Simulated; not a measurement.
# V_F (site 2) in SnF4 (I4/mmm), charge 0

How does the lattice of SnF4 (I4/mmm) respond to V_F (site 2) at charge 0, and which states lie at the filling edge? The model is a cell of 40 host atoms with 1 F taken out.

Method: plane-wave PAW DFT, LDA and PBE0 form with 0.391 exact exchange; relaxation and single points of a defect supercell.

### 1. The starting structure

The cell holds 39 atoms: 8 Sn and 31 F. Its edges and angles: a = 9.486 Å, b = 9.486 Å, c = 9.486 Å, α = 129.6°, β = 129.6°, γ = 74.1°. It derives from SnF4 (space group I4/mmm). Nearest the centre at fractional (0.250, 0.500, 0.250): Sn35 at 2.02 Å, Sn11 at 2.02 Å, F39 at 2.76 Å, F7 at 2.76 Å, F21 at 2.76 Å, F14 at 2.76 Å, F16 at 2.78 Å, F5 at 2.78 Å.

As a file:

```xyz
39
Lattice="-4.0413 4.0413 7.5705 4.0413 -4.0413 7.5705 4.0413 4.0413 -7.5705" Properties=species:S:1:pos:R:3 pbc="T T T"
Sn    0.0000    0.0000    0.0000
F     0.0000    0.0000    5.6882
F     0.0000    2.0207    0.0000
F     2.0207    0.0000    0.0000
F     0.0000    0.0000    1.8823
Sn    2.0207    2.0207   -3.7853
F     2.0207    2.0207    1.9029
F     2.0207    4.0413   -3.7853
F     4.0413    2.0207   -3.7853
F     2.0207    2.0207   -1.9029
Sn    2.0207   -2.0207    3.7853
F     2.0207   -2.0207    9.4735
F     4.0413   -2.0207    3.7853
F     2.0207   -2.0207    5.6676
Sn    4.0413    0.0000    0.0000
F     4.0413    0.0000    5.6882
F     4.0413    2.0207    0.0000
F     6.0620    0.0000    0.0000
F     4.0413    0.0000    1.8823
Sn   -2.0207    2.0207    3.7853
F    -2.0207    2.0207    9.4735
F    -2.0207    4.0413    3.7853
F     0.0000    2.0207    3.7853
F    -2.0207    2.0207    5.6676
Sn    0.0000    4.0413    0.0000
F     0.0000    4.0413    5.6882
F     0.0000    6.0620    0.0000
F     2.0207    4.0413    0.0000
F     0.0000    4.0413    1.8823
Sn    0.0000    0.0000    7.5705
F     0.0000    0.0000   13.2587
F     0.0000    2.0207    7.5705
F     2.0207    0.0000    7.5705
F     0.0000    0.0000    9.4529
Sn    2.0207    2.0207    3.7853
F     2.0207    2.0207    9.4735
F     2.0207    4.0413    3.7853
F     4.0413    2.0207    3.7853
F     2.0207    2.0207    5.6676
```

The host's dielectric constants go in as inputs: 2.56 for the electrons alone, (12.48, 12.48, 4.33) with the ions, computed on the host (DFPT, PBEsol).

The cell's shortest repeat is 8.1 Å.

The total moment is held at 1 μB.

### 2. The atoms on their starting sites, LDA

The electron count is odd, so at least one spin is unpaired; this run locks the moment at 1 μB.

q0_M1.ideal/input.yaml

```yaml
crystal:
  lattice:
    - [-2.02066583, 2.02066583, 3.78527086]
    - [2.02066583, -2.02066583, 3.78527086]
    - [2.02066583, 2.02066583, -3.78527086]
  atoms:
    - { symbol: Sn, position: [0.0, 0.0, 0.0] }
    - { symbol: F, position: [0.75136, 0.75136, 0.0] }
    - { symbol: F, position: [0.5, 0.0, 0.5] }
    - { symbol: F, position: [0.0, 0.5, 0.5] }
    - { symbol: F, position: [0.24864, 0.24864, 0.0] }
  supercell: [2, 2, 2]
  defects: [{ vacancy: 12 }]
basis:
  ecutwfc: 420
  xc_grid: 2
hamiltonian:
  xc: lda
kpoints:
  mp_grid: { grid: [1, 1, 1] }
magnetization:
  spin_polarized: true
  initial_magnetization: 1
  spin_locking: { lock_magnetization: hard }
scf:
  occupations: { method: fermi_dirac, width: 0.01 }
  max_iter: 60
output:
  forces: true
  charged_corrections:
    epsilon: 2.56
    static_epsilon: [12.48, 12.48, 4.33]
    defect_position: [0.25, 0.5, 0.25]
  eigenvalues: true
checkpoint:
  write: "../q0_M1.ideal.run"
  compress: false
  write_wavefunctions: false
  write_every: 100000
```

On the command line:

```console
> dft run input.yaml --threads 4 --pin off --max-ram 9420MiB --backend cpu --events-out ev --progress --plain --runs-dir out
```

Numbers of over 12 decimals in the logs are rounded to 6 here.

What it wrote:

```text
[... repeated set-up lines and file paths are left out, and long positions are rounded to six places ...]
Engine: dft, aarch64-unknown-linux-gnu
Pseudopotentials: kind: paw
Pseudopotential: Sn, paw, valence charge 14, recommended cutoff 420 eV (normal), Sn.paw
Pseudopotential: F, paw, valence charge 7, recommended cutoff 420 eV (normal), F.paw
Functional definition: SPW92
  exchange = slater_x
  correlation = pw_c
Crystal: 39 atoms, lattice volume = 494.579 Å³
Basis set: ecut = 420 eV, 9669 PW (Γ), exchange–correlation on 128×128×128 points (8 copies of the dense FFT grid, shifted against one another)
Bands: 204, of which v1, the nominal top of the filled ones, is band 165 counted from 1 (164 counted from 0)
Symmetry: 8 space group operations
Space group: Immm (ITA 71), of the structure as read, at distance tolerance 7.9e-5 Å
Magnetic group: BNS 71.533 (UNI 631), of the structure as read, at distance tolerance 7.9e-5 Å
k-points: 1
Non-local potential: Sn, projectors of the file, l = 0: 2, l = 1: 2, l = 2: 2, l = 3: 2
Non-local potential: F, projectors of the file, l = 0: 2, l = 1: 2, l = 2: 1
PAW form: soft (Blöchl's): semilocal exchange-correlation on the pseudo side does not see the compensation charge
PAW frozen core: Sn, regenerated for the run's functional, and the local potential with it (the file was generated under x = pbe(κ = 0.804, μ = 0.219515), c = pbe(β = 0.066725))
PAW frozen core: F, regenerated for the run's functional, and the local potential with it (the file was generated under x = pbe(κ = 0.804, μ = 0.219515), c = pbe(β = 0.066725))
PAW one-centre angular grid: Sn, 590 points (default); XC on 64 Gauss nodes
PAW one-centre angular grid: F, 110 points (default); XC on 64 Gauss nodes
Starting moments: Σ|m| = 1 μB on 39 of 39 sites
Initial wavefunctions: pseudopotential atomic-orbital guess
Functional: x = slater, c = lda
SCF iter   1: F=—  HF=-71658.654998 eV  |F-HF|=—  |Δ(HF+E_count)|=         —  Δρ=4.96e-2 (↑4.73e-2 ↓4.96e-2)  dr2=2.96e1  dr2_m=7.08e-2  M=1.000 μB ∫|m|=1.031 μB  β_m=0.30  ethr=3.10e-3  ⟨swp⟩=6.0  Hψ=1658  notcnv=0
preconditioner: auto → Resta (q_TF=auto, 2.549 Å⁻¹)  ε∞=3.1  [insulator: Δε(μ)=1.606 eV  Ē_g=20.748 eV  σ=0.010 eV  W_gap=1.00  n_scr=130 (ndim 8)  ℏωp=30.3 eV  f_vac=0.043  D(μ)=0.00/eV (n_scr^D=0)  ε∞_Penn≈3.1]
spin=Collinear: Resta preconditioning applied to the charge; magnetization (m = ρ↑ − ρ↓) channel mixes plain (no charge-response kernel on spin).
SCF iter   2: F=—  HF=-71650.952724 eV  |F-HF|=—  |Δ(HF+E_count)|=    7.70e0  Δρ=2.95e-2 (↑2.78e-2 ↓2.95e-2)  dr2=1.08e1  dr2_m=3.35e-2  M=1.000 μB ∫|m|=1.037 μB  β_m=0.50  ethr=3.10e-3  ⟨swp⟩=3.0  Hψ=784  notcnv=0  defer=70
SCF iter   3: F=—  HF=-71646.204567 eV  |F-HF|=—  |Δ(HF+E_count)|=    4.75e0  Δρ=7.67e-3 (↑7.12e-3 ↓7.67e-3)  dr2=8.44e-1  dr2_m=3.18e-3  M=1.000 μB ∫|m|=1.047 μB  β_m=0.56  ethr=3.10e-3  ⟨swp⟩=3.0  Hψ=631  notcnv=0  defer=70
SCF iter   4: F=—  HF=-71645.739654 eV  |F-HF|=—  |Δ(HF+E_count)|=   4.65e-1  Δρ=2.08e-3 (↑2.08e-3 ↓2.06e-3)  dr2=6.77e-2  dr2_m=1.50e-4  M=1.000 μB ∫|m|=1.057 μB  β_m=0.60  ethr=2.57e-4  ⟨swp⟩=3.5  Hψ=752  notcnv=0  defer=68
SCF iter   5: F=—  HF=-71645.718299 eV  |F-HF|=—  |Δ(HF+E_count)|=   2.14e-2  Δρ=1.06e-3 (↑1.01e-3 ↓1.06e-3)  dr2=1.40e-2  dr2_m=2.23e-5  M=1.000 μB ∫|m|=1.056 μB  β_m=0.60  ethr=2.06e-5  ⟨swp⟩=3.0  Hψ=670  notcnv=0  defer=68
SCF iter   6: F=—  HF=-71645.716691 eV  |F-HF|=—  |Δ(HF+E_count)|=   1.61e-3  Δρ=2.89e-4 (↑2.80e-4 ↓2.89e-4)  dr2=1.16e-3  dr2_m=3.94e-6  M=1.000 μB ∫|m|=1.056 μB  β_m=0.78  ethr=4.27e-6  ⟨swp⟩=2.0  Hψ=680  notcnv=0  defer=68
SCF iter   7: F=—  HF=-71645.716938 eV  |F-HF|=—  |Δ(HF+E_count)|=   2.47e-4  Δρ=1.49e-4 (↑1.49e-4 ↓1.49e-4)  dr2=2.83e-4  dr2_m=5.75e-8  M=1.000 μB ∫|m|=1.056 μB  β_m=0.65  ethr=3.54e-7  ⟨swp⟩=2.0  Hψ=647  notcnv=0  defer=68
SCF iter   8: F=—  HF=-71645.716842 eV  |F-HF|=—  |Δ(HF+E_count)|=   9.61e-5  Δρ=3.09e-5 (↑2.99e-5 ↓3.09e-5)  dr2=1.83e-5  dr2_m=2.57e-8  M=1.000 μB ∫|m|=1.056 μB  β_m=0.82  ethr=8.60e-8  ⟨swp⟩=2.0  Hψ=636  notcnv=0  defer=68
SCF iter   9: F=—  HF=-71645.717701 eV  |F-HF|=—  |Δ(HF+E_count)|=   8.59e-4  Δρ=1.54e-5 (↑1.54e-5 ↓1.52e-5)  dr2=3.03e-6  dr2_m=3.98e-9  M=1.000 μB ∫|m|=1.056 μB  β_m=0.73  ethr=5.55e-9  ⟨swp⟩=2.0  Hψ=646  notcnv=0  defer=68
SCF iter  10: F=—  HF=-71645.717701 eV  |F-HF|=—  |Δ(HF+E_count)|=   1.27e-7  Δρ=1.05e-5 (↑1.05e-5 ↓1.03e-5)  dr2=1.31e-6  dr2_m=8.49e-10  M=1.000 μB ∫|m|=1.056 μB  β_m=0.62  ethr=9.20e-10  ⟨swp⟩=2.0  Hψ=669  notcnv=0  defer=68
SCF iter  11: F=-71645.717701 eV  HF=-71645.717701 eV  |F-HF|=3.90e-9  |Δ(HF+E_count)|=   2.65e-7  Δρ=1.62e-6 (↑1.54e-6 ↓1.62e-6)  dr2=4.57e-8  dr2_m=2.20e-10  M=1.000 μB ∫|m|=1.056 μB  ethr=3.04e-11  ⟨swp⟩=12.0  Hψ=2703  notcnv=0
SCF 1 converged in 11 iterations: F = -71645.717701 eV  dr2 = 4.57e-8
  greatest PAW one-centre occupation: 0.998 electrons in one spin orbital (limit 2), on the Sn atom at site 34 (counted from 0), in its partial waves of l = 2
SCF converged after 11 iterations
Stability checked in part: among states of this total moment the steps that led to this state did not find it unstable. No probe was made; neither looks for a lower state of another moment (fixed_total_moment; see scf.lower_state_search)
Magnetization: 1.0000 μB (165.0000 up, 164.0000 down)
Absolute magnetization: 1.0359 μB (∫|ρ↑−ρ↓|, with the PAW one-centre terms)
Spin contamination: 0.0006 ħ² per cell (⟨S²⟩ above its minimum at these occupations)
Per-site moments (μB) at R_I (Å): [(0.00378828, 0.776465), (0.00369379, 0.776465), (0.00141741, 0.833525), [... 36 left out ...]
Free energy (F): -71645.717701 eV
Harris-Foulkes:  -71645.717701 eV  (|F-HF|=3.90e-9)
Internal energy: -71645.717701 eV  (E = F + TS)
E sigma→0 (E₀):  -71645.717701 eV
Fermi energy:    5.366251 (↑ 6.089186, ↓ 4.138023) eV
--- Per-component energies (eV) ---
  E_band       = -2278.947234
  E_kinetic    = 7870.355508
  E_local      = -26229.739867  (includes V_loc(G=0)·N_el)
  E_nonlocal   = 2154.735686
  E_hartree    = 11433.521060
  E_xc         = -5405.359980
  E_vxc        = -3869.416938  (∫ρ·V_xc dr)
  E_paw        = -37871.700538  (= ΣΔE_a)
  E_vpaw       = -5071.993560  (= ΣTr[D̂ρ^β])
  E_aug_tail   = 0.062477  (compensation charges beyond the density's cutoff)
  E_ewald      = -23604.502036
  E_core_change = 6.909989  (= ΣΔE_core)
  E_smearing   = -0.000000  (= −TS)
  E_closure    = 0.000000  (closes the sum)
  Σ components = -71645.717701   (vs F -71645.717701, Δ=0.00e0)
--- Forces (eV/Å), atoms counted from 1 ---
  atom   1  Sn    -0.01412982    -0.00000000    -0.16169168
  atom   2  F      0.17040842     0.00000000    -0.36294019
  [... 2 atoms left out ...]
  atom   5  F      0.17040842     0.00000000     0.36294019
  [... 1 atom left out ...]
  atom   7  F      0.00000000    -0.21273891    -0.37224605
  [... 3 atoms left out ...]
  atom  11  Sn     0.00000000    -0.54055902    -0.00000000
  [... 2 atoms left out ...]
  atom  14  F      0.00000000     0.21273891     0.37224605
  [... 1 atom left out ...]
  atom  16  F     -0.17040842     0.00000000    -0.36294019
  [... 2 atoms left out ...]
  atom  19  F     -0.17040842     0.00000000     0.36294019
  [... 1 atom left out ...]
  atom  21  F      0.00000000     0.21273891    -0.37224605
  [... 13 atoms left out ...]
  atom  35  Sn     0.00000000     0.54055902    -0.00000000
  [... 3 atoms left out ...]
  atom  39  F      0.00000000    -0.21273891     0.37224605
  max |Σ_I F_I| component: 1.11e-16 eV/Å
--- Band table (eV) ---
  k-point 0 ↑: bands = ["-19.2494", "-19.2301", "-19.1855", "-19.1328", [... 196 left out ...] "16.8281", "16.8293", "16.8479", "17.0639"]
  k-point 0 ↓: bands = ["-19.2291", "-19.2089", "-19.1811", "-19.1283", [... 196 left out ...] "16.8449", "16.8604", "16.8671", "17.0912"]
```

Elapsed: 7 s, on 4 threads of Arm Neoverse V1, shared host; peak memory 0.88 GiB; 27 s of CPU time.

The column dr2 measures how far the density is from self-consistency, as an energy; F and HF (Harris–Foulkes) agree once it is small.

The largest moments in the atoms' spheres: F21 0.05, F7 0.05, F39 0.05, F14 0.05, Sn35 0.03, Sn11 0.03 μB.

(Continued in part 2 of 4.)

[Logs are printed without paths, hosts, clocks, repeated set-up lines and the standing remarks that a program may print on its own settings, such as how far it seeks lower states.]

[Hosts, paths, dates, database ids (printed as entryN), source tags and the programs' standing remarks are cut or masked in the printed files.]

[A defect's name tells the site on which it was built; relaxed atoms can leave that site.]

[For some hosts the program warned that the k-mesh of the response run may be too coarse for force constants and the static dielectric constant; such warnings are not shown here.]
